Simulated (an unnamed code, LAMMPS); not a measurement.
## Glassy 54P2O5-23K2O-23MgO (mol %) (64 atoms): a reference run and its variants

Density of this cell: 2.55 g/cm³. The cell holds 64 atoms: 14 P, 6 K, 3 Mg and 41 O. Cell: a = 9.687 Å, b = 9.687 Å, c = 9.687 Å, α = 90.0°, β = 90.0°, γ = 90.0°. 64 atoms (14 P, 6 K, 3 Mg, 41 O) placed at random at 2.49 g/cm³, melted at 4000 K for 10 ps at fixed volume with the Morse and Coulomb pair potential with partial charges (Pedone, Malavasi, Menziani, Cormack and Segre, J. Phys. Chem. B 110, 11780 (2006)). Quenched from 4000 K to 300 K at 6 K/ps and fixed volume, held 10 ps at zero pressure, then minimised at fixed cell.

Geometry: as built.

Reference run: Kohn-Sham DFT, PBE, PAW (set soft_2), plane waves (unnamed code), cutoff 420 eV, Γ point, fixed occupations.

* r.m.s. force component: 1.335 eV/Å
* pressure: 3.128 GPa
* gap (highest filled to lowest empty level): 2.224 eV
* SCF cycles: 9
* time: 12 s on 4 threads of Arm Neoverse V1, shared host

Variants, in no order:
A. support functions low
B. functional revPBE
C. r2SCAN+rVV10 (500 eV)
D. k-mesh 2×2×2

Q: Order the variants from the smallest to the largest r.m.s. change of the forces.

A, D, B, C.

```
                 variant  Δ force, r.m.s. (meV/Å)  share of r.m.s. force (%)
A. support functions low                    0.912                     0.0683
         D. k-mesh 2×2×2                     9.41                      0.705
    B. functional revPBE                     49.5                       3.70
C. r2SCAN+rVV10 (500 eV)                      221                       16.6
```

[Logs are printed without paths, hosts, clocks, repeated set-up lines and the standing remarks that a program may print on its own settings, such as how far it seeks lower states.]

[Hosts, paths, dates, database ids (printed as entryN), source tags and the programs' standing remarks are cut or masked in the printed files.]
